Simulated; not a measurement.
# Cr (Chromium): parallel and opposed starts

Several magnetic starts are tried on Cr (Chromium).

Calculated with an electronic-structure code; PBE with U = 3.15 eV on Cr d; plane waves, collinear spin, no spin–orbit coupling.

## (1) The starting structure

Symmetry: Im-3m, No. 229, cubic system. The conventional cell has a = 2.884 Å, b = 2.884 Å, c = 2.884 Å, α = 90.00°, β = 90.00°, γ = 90.00°. Nearest to Cr lie 8 Cr at 2.50 Å.

## (2) Probe run

One run in the crystal's own cell, under PBE with U = 3.15 eV on Cr d, shows which elements keep a moment. Transition or f elements with 0.3 μB or more enter the spin model; moments induced on other atoms do not.

input.yaml

```yaml
crystal:
  lattice:
    - [-1.44195, 1.44195, 1.44195]
    - [1.44195, -1.44195, 1.44195]
    - [1.44195, 1.44195, -1.44195]
  atoms:
    - { symbol: Cr, position: [0.0, 0.0, 0.0], spin: 2.5 }
magnetization:
  spin_polarized: true
kpoints:
  mp_grid: { grid: [19, 19, 19] }
hamiltonian:
  xc: pbe
  hubbard: { sites: [{ species: Cr, l: d, u_eff: 3.15 }] }
scf:
  occupations: { method: fermi_dirac, width: 0.1 }
output:
  eigenvalues: true
```

Run with:

```console
dft run input.yaml --threads 2 --pin off --max-ram 5120MiB --backend cpu --events-out ev --progress --plain --runs-dir out
```

Numbers of over 12 decimals in the logs are rounded to 6 here.

Log:

```text
Cr: projections on atomic orbitals take those of the free atom [Ne] 3s2 3p6 3d5 4s1, of charge +0.00 (hamiltonian.pseudopotentials.projection_atoms); the dataset's partial waves leave at most 7.0e-7 of an orbital's norm unspanned inside its sphere
Engine: dft, aarch64-unknown-linux-gnu
Pseudopotentials: kind: paw
Pseudopotential: Cr, paw, valence charge 14, recommended cutoff 420 eV (normal), Cr.paw
Functional definition: PBE
  parameter kappa = 0.804
  parameter beta = 0.066725
  exchange = pbe_x(kappa = kappa, mu = beta*pi^2/3)
  correlation = pbe_c(beta = beta)
Crystal: 1 atoms, lattice volume = 11.993 Å³
Basis set: ecut = 420 eV, 225 PW (Γ)
Bands: 13, of which v1, the nominal top of the filled ones, is band 7 counted from 1 (6 counted from 0)
Symmetry: 48 space group operations
Space group: Im-3m (ITA 229), of the structure as read, at distance tolerance 2.3e-5 Å
Magnetic group: BNS 229.140 (UNI 1642), of the structure as read, at distance tolerance 2.3e-5 Å
k-points: 220 of 6859
Non-local potential: Cr, projectors of the file, l = 0: 3, l = 1: 2, l = 2: 3, l = 3: 1
PAW form: soft (Blöchl's): semilocal exchange-correlation on the pseudo side does not see the compensation charge
PAW one-centre angular grid: Cr, 590 points (default); XC on 64 Gauss nodes
Initial density: superposition of atomic densities (chi_scale 0.1, normalization cell)
Starting moments: Σ|m| = 2.5 μB on 1 of 1 site
Initial wavefunctions: pseudopotential atomic-orbital guess
Functional: x = pbe(κ = 0.804, μ = 0.219515), c = pbe(β = 0.066725)
SCF iter   1: F=—  HF=-3374.344680 eV  |F-HF|=—  |Δ(HF+E_count)|=         —  Δρ=2.04e-1 (↑2.04e-1 ↓5.35e-2)  dr2=4.59e0  dr2_m=1.20e0  M=1.607 μB ∫|m|=1.607 μB  β_m=0.30  ethr=3.10e-3  ⟨swp⟩=4.0  Hψ=27156  notcnv=0
preconditioner: auto → none  [metal: Δε(μ)=0.008 eV  Ē_g=11.925 eV  σ=0.100 eV  W_gap=0.02  n_scr=0 (ndim 8)  ℏωp=26.3 eV  f_vac=0.000  D(μ)=1.75/eV (n_scr^D=18)]
SCF iter   2: F=—  HF=-3373.384506 eV  |F-HF|=—  |Δ(HF+E_count)|=   9.60e-1  Δρ=3.59e-2 (↑2.80e-2 ↓3.59e-2)  dr2=6.09e-2  dr2_m=8.40e-2  M=2.119 μB ∫|m|=2.119 μB  β_m=0.30  ethr=3.10e-3  ⟨swp⟩=2.0  Hψ=14588  notcnv=0  defer=271
SCF iter   3: F=—  HF=-3373.404620 eV  |F-HF|=—  |Δ(HF+E_count)|=   2.01e-2  Δρ=2.78e-2 (↑2.45e-2 ↓2.78e-2)  dr2=2.78e-2  dr2_m=6.23e-2  M=2.069 μB ∫|m|=2.069 μB  β_m=0.30  ethr=4.35e-4  ⟨swp⟩=2.0  Hψ=8508  notcnv=0  defer=271
SCF iter   4: F=—  HF=-3373.417765 eV  |F-HF|=—  |Δ(HF+E_count)|=   1.31e-2  Δρ=2.04e-2 (↑1.84e-2 ↓2.04e-2)  dr2=8.40e-4  dr2_m=4.11e-2  M=2.038 μB ∫|m|=2.038 μB  β_m=0.30  ethr=1.99e-4  ⟨swp⟩=2.4  Hψ=9678  notcnv=0  defer=271
[...]
SCF 1 converged in 29 iterations: F = -3373.954416 eV  dr2 = 1.23e-11
[...]
Symmetry: 8 space group operations
k-points: 910 of 6859
[...]
Starting moments: Σ|m| = 2.5 μB on 1 of 1 site; this step starts from the density that it was given
[...]
an SCF along what the orbitals of the run's state read of its open shells (or to have them read: on a GPU, or by another smearing), with 40 of the crystal's symmetry operations given up (910 k-points in place of 220), reached no lower state that the run goes on to. This is no proof of a minimum
[...]
an SCF towards Hund's moment on open shells that bore less, with the run's symmetry operations kept, reached no lower state that the run goes on to. This is no proof of a minimum
[...]
an SCF towards Hund's moment on open shells that bore less, with the run's symmetry operations kept, reached no lower state that the run goes on to. This is no proof of a minimum
WARN: the starting moments were not kept: the SCF closed with an absolute magnetisation of 1.1e-6 μB, where they sum to 2.5 μB in size (1 site). That is at most 0.1 of that sum. Measured as dr2_m measures the in/out step, that magnetisation stands 1.5e-12 eV from none, at or under the dr2_threshold of 1.0e-7 eV: it is no larger than a step whose dr2_m would equal this threshold. The system may hold no moment; this SC [...]
SCF converged after 29 iterations
Magnetization: 0.0000 μB (7.0000 up, 7.0000 down)
Absolute magnetization: 0.0000 μB (∫|ρ↑−ρ↓|, with the PAW one-centre terms)
Spin contamination: 0.0000 ħ² per cell (⟨S²⟩ above its minimum at these occupations)
Per-site moments (μB) at R_I (Å): [(1.035360947577236e-6, 1.030231)]
Free energy (F): -3373.954416 eV
Harris-Foulkes:  -3373.954416 eV  (|F-HF|=1.82e-11)
Internal energy: -3373.933545 eV  (E = F + TS)
E sigma→0 (E₀):  -3373.943980 eV
Entropy (-TS):   -0.020871 eV (-20.871 meV/atom)
Fermi energy:    18.457234 eV
--- Per-component energies (eV) ---
  E_band       = -155.808713
  E_kinetic    = 342.472348
  E_local      = -1207.683226  (includes V_loc(G=0)·N_el)
  E_nonlocal   = 78.244272
  E_hartree    = 524.541914
  E_xc         = -139.929260
  E_vxc        = -178.511516  (∫ρ·V_xc dr)
  E_hubbard    = 3.675894  (on-site DFT+U / exact-exchange correction)
  E_vhub       = -0.811676  (the Hubbard potential's part of the band-sum identity)
  E_paw        = -1194.486851  (= ΣΔE_a)
  E_vpaw       = -238.603055  (= ΣTr[D̂ρ^β])
  E_aug_tail   = 0.000394  (compensation charges beyond the density's cutoff)
  E_ewald      = -1780.769030
  E_smearing   = -0.020871  (= −TS)
  E_closure    = -0.000000  (closes the sum)
  Σ components = -3373.954416   (vs F -3373.954416, Δ=0.00e0)
--- Band table (eV; the first three rows and the last of 440) ---
  k-point 0 ↑: bands = [... 3 lower, -24.0629, 10.8486, 17.3962, 17.3962, 17.3962, 20.1952, 20.1952, 40.5899, ... 2 higher]
  k-point 1 ↑: bands = [... 3 lower, -24.0630, 10.9665, 17.3511, 17.3898, 17.4754, 20.1437, 20.1985, 40.2576, ... 2 higher]
  k-point 2 ↑: bands = [... 3 lower, -24.0634, 11.3113, 17.2225, 17.3653, 17.7083, 20.0129, 20.2093, 39.3444, ... 2 higher]
  k-point 219 ↓: bands = [... 3 lower, -24.6257, 14.9972, 14.9990, 20.5299, 20.5299, 20.5833, 28.5424, 28.9875, ... 2 higher]
Occupation matrices written to <dir>
```

Wall time 49 s (2 threads of Arm Neoverse V1, shared host); peak memory 1.2 GiB; 94 s of CPU time.

No atom keeps a moment above 0.05 μB.

The run ends non-magnetic; no element reaches 0.3 μB.

## (3) Parallel start

The parallel start is run again with a narrower occupation width, which is kinder to small moments.

Changes to input.yaml since step 2:

```diff
@@ -15,3 +15,3 @@
 scf:
-  occupations: { method: fermi_dirac, width: 0.1 }
+  occupations: { method: fermi_dirac, width: 0.08 }
 output:
```

Log:

```text
[...]
Crystal: 1 atoms, lattice volume = 11.993 Å³
Basis set: ecut = 420 eV, 225 PW (Γ)
Bands: 13, of which v1, the nominal top of the filled ones, is band 7 counted from 1 (6 counted from 0)
[... 1 set-up line left out ...]
[...]
k-points: 220 of 6859
[...]
Starting moments: Σ|m| = 2.5 μB on 1 of 1 site
[...]
SCF iter   1: F=—  HF=-3374.334253 eV  |F-HF|=—  |Δ(HF+E_count)|=         —  Δρ=2.05e-1 (↑2.05e-1 ↓5.39e-2)  dr2=4.62e0  dr2_m=1.22e0  M=1.596 μB ∫|m|=1.596 μB  β_m=0.30  ethr=3.10e-3  ⟨swp⟩=4.0  Hψ=26970  notcnv=0
[...]
SCF iter  29: F=-3373.950717 eV  HF=-3373.950717 eV  |F-HF|=4.91e-11  |Δ(HF+E_count)|=   3.68e-9  Δρ=4.93e-7 (↑2.30e-7 ↓4.93e-7)  dr2=9.32e-12  dr2_m=1.05e-11  M=-0.000 μB ∫|m|=0.000 μB  ethr=6.69e-12  ⟨swp⟩=1.0  Hψ=15430  notcnv=0
SCF 1 converged in 29 iterations: F = -3373.950717 eV  dr2 = 9.32e-12
[...]
[... 1 set-up line left out ...]
k-points: 910 of 6859
[...]
the search or the solves at the SCF's close seem to have found levels that the self-consistency loop had missed (the run counts 1). By its estimate they hold under 1e-12 electrons; where the run keeps them, the occupations were computed again with them
[...]
SCF converged after 29 iterations
Magnetization: -0.0000 μB (7.0000 up, 7.0000 down)
Absolute magnetization: 0.0000 μB (∫|ρ↑−ρ↓|, with the PAW one-centre terms)
[...]
Per-site moments (μB) at R_I (Å): [(-2.4833432964209825e-6, 1.030231)]
Free energy (F): -3373.950717 eV
[...]
Internal energy: -3373.937760 eV  (E = F + TS)
E sigma→0 (E₀):  -3373.944239 eV
Entropy (-TS):   -0.012957 eV (-12.957 meV/atom)
Fermi energy:    18.457144 eV
[...]
--- Band table (eV; the first three rows and the last of 440) ---
  k-point 0 ↑: bands = [... 3 lower, -24.0647, 10.8486, 17.3943, 17.3943, 17.3943, 20.1951, 20.1951, 40.5900, ... 2 higher]
  k-point 1 ↑: bands = [... 3 lower, -24.0649, 10.9665, 17.3492, 17.3879, 17.4735, 20.1435, 20.1983, 40.2576, ... 2 higher]
  k-point 2 ↑: bands = [... 3 lower, -24.0652, 11.3112, 17.2207, 17.3634, 17.7064, 20.0127, 20.2091, 39.3443, ... 2 higher]
  k-point 219 ↓: bands = [... 3 lower, -24.6275, 14.9977, 14.9996, 20.5277, 20.5277, 20.5811, 28.5422, 28.9873, ... 2 higher]
Occupation matrices written to <dir>
```

The job ended after 52 s (2 threads; peak memory 1.2 GiB; 1.7 min of CPU time).

No atom keeps a moment above 0.05 μB.

The run ends non-magnetic.

## (4) Compensated q=(1/2,1/2,1/2) +− start

Some crystals lose a parallel moment but keep an opposed one, so this pattern is tried.

input.yaml, the sections that differ from step 3:

```yaml
crystal:
  lattice:
    - [-2.8839, 2.8839, 2.8839]
    - [0.0, 0.0, 2.8839]
    - [0.0, 2.8839, 0.0]
  atoms:
    - { symbol: Cr, position: [0.0, 0.0, 0.0], spin: 2.5 }
    - { symbol: Cr, position: [0.5, 0.0, 0.0], spin: -2.5 }
output:
  eigenvalues: true
  write_density: true
  write_potential: true
  elf: true
  volumetric_format: npy
# magnetization, kpoints, hamiltonian, scf: as in step 3
```

Log:

```text
[...]
Crystal: 2 atoms, lattice volume = 23.985 Å³
Basis set: ecut = 420 eV, 461 PW (Γ)
Bands: 21, of which v1, the nominal top of the filled ones, is band 14 counted from 1 (13 counted from 0)
[... 1 set-up line left out ...]
[...]
k-points: 220 of 6859
[...]
Starting moments: Σ|m| = 5 μB on 2 of 2 sites
[...]
k-point 1 ↑: bands = [... 10 lower, 14.4067, 16.9569, 16.9588, 17.0091, 21.7170, 21.7650, 23.3356, 23.3489, ... 3 higher]
  k-point 2 ↑: bands = [... 10 lower, 14.5847, 16.8499, 16.8632, 17.0431, 21.6032, 21.7708, 22.8896, 22.9128, ... 3 higher]
  k-point 219 ↓: bands = [... 10 lower, 15.7098, 16.4065, 16.4065, 17.3851, 20.2016, 20.2782, 21.5237, 21.5237, ... 3 higher]
Occupation matrices written to <dir>
[key lines of the parts left out:]
SCF converged after 14 iterations
Magnetization: 0.0000 μB (14.0000 up, 14.0000 down)
Free energy (F): -6750.294960 eV
Fermi energy:    19.310818 eV
```

Elapsed: 9 s, on 2 threads; peak memory 0.49 GiB.

Spin moment in the sphere by atom:

```
atom  spin moment in the sphere (μB)
 Cr1                            3.13
 Cr2                           -3.13
```

The run ends antiferromagnetic.

## (5) Compensated q=(0,0,1/2) +− start

Some crystals lose a parallel moment but keep an opposed one, so this pattern is tried.

This run holds the same structure in another cell (a 4.995 → 2.498 Å, b 2.884 → 2.498 Å, c 2.884 → 4.995 Å, α 90.0 → 109.5°, β 54.7 → 109.5°, γ 54.7 → 109.5°).

input.yaml, the sections that differ from step 4:

```yaml
crystal:
  lattice:
    - [-1.44195, 1.44195, 1.44195]
    - [1.44195, -1.44195, 1.44195]
    - [2.8839, 2.8839, -2.8839]
  atoms:
    - { symbol: Cr, position: [0.0, 0.0, 0.0], spin: 2.5 }
    - { symbol: Cr, position: [0.0, 0.0, 0.5], spin: -2.5 }
kpoints:
  mp_grid: { grid: [20, 20, 10] }
output:
  eigenvalues: true
# magnetization, hamiltonian, scf: as in step 4
```

Log:

```text
[...]
Crystal: 2 atoms, lattice volume = 23.985 Å³
Basis set: ecut = 420 eV, 459 PW (Γ)
Bands: 21, of which v1, the nominal top of the filled ones, is band 14 counted from 1 (13 counted from 0)
[... 1 set-up line left out ...]
[...]
k-points: 616 of 4000
[...]
Starting moments: Σ|m| = 5 μB on 2 of 2 sites
[...]
k-point 1 ↑: bands = [... 10 lower, 15.2643, 17.3228, 17.5223, 18.2732, 19.2598, 20.7860, 21.2180, 23.5658, ... 3 higher]
  k-point 2 ↑: bands = [... 10 lower, 15.2812, 17.4133, 17.5455, 18.2621, 18.3730, 20.8923, 21.1725, 23.5275, ... 3 higher]
  k-point 615 ↓: bands = [... 10 lower, 16.4767, 17.5919, 18.1136, 18.3339, 19.7346, 21.8088, 22.6539, 25.7016, ... 3 higher]
Occupation matrices written to <dir>
[key lines of the parts left out:]
SCF converged after 15 iterations
Magnetization: 0.0000 μB (14.0000 up, 14.0000 down)
Free energy (F): -6749.150828 eV
Fermi energy:    19.439074 eV
```

The job ended after 21 s (2 threads; peak memory 0.78 GiB).

Spin moment in the sphere by atom:

```
atom  spin moment in the sphere (μB)
 Cr1                            3.35
 Cr2                           -3.35
```

The run ends antiferromagnetic.

## (6) Summary of results

* start “parallel +”: non-magnetic, largest moment 0 μB, 1201.3 meV an atom
* start “compensated q=(1/2,1/2,1/2) +−”: antiferromagnetic, largest moment 3.13 μB, 0.0 meV an atom
* start “compensated q=(0,0,1/2) +−”: antiferromagnetic, largest moment 3.35 μB, 577.0 meV an atom

In words: Cr (Chromium) kept no moment of 0.3 μB in the first parallel run. Of the further starts the lowest ends antiferromagnetic, with moments up to 3.13 μB. Energies are taken at zero occupation width, and those of different cells carry their own mesh errors.

[Logs and program files are shortened in this print: banners, set-up blocks, solver, clock and traceback lines can be left out without a mark of their own.]

[Logs are printed without paths, hosts, clocks, repeated set-up lines and the standing remarks that a program may print on its own settings, such as how far it seeks lower states.]

[Hosts, paths, dates, database ids (printed as entryN), source tags and the programs' standing remarks are cut or masked in the printed files.]

[Where a cell is said to come from a database of computed structures, the database is the Materials Project.]
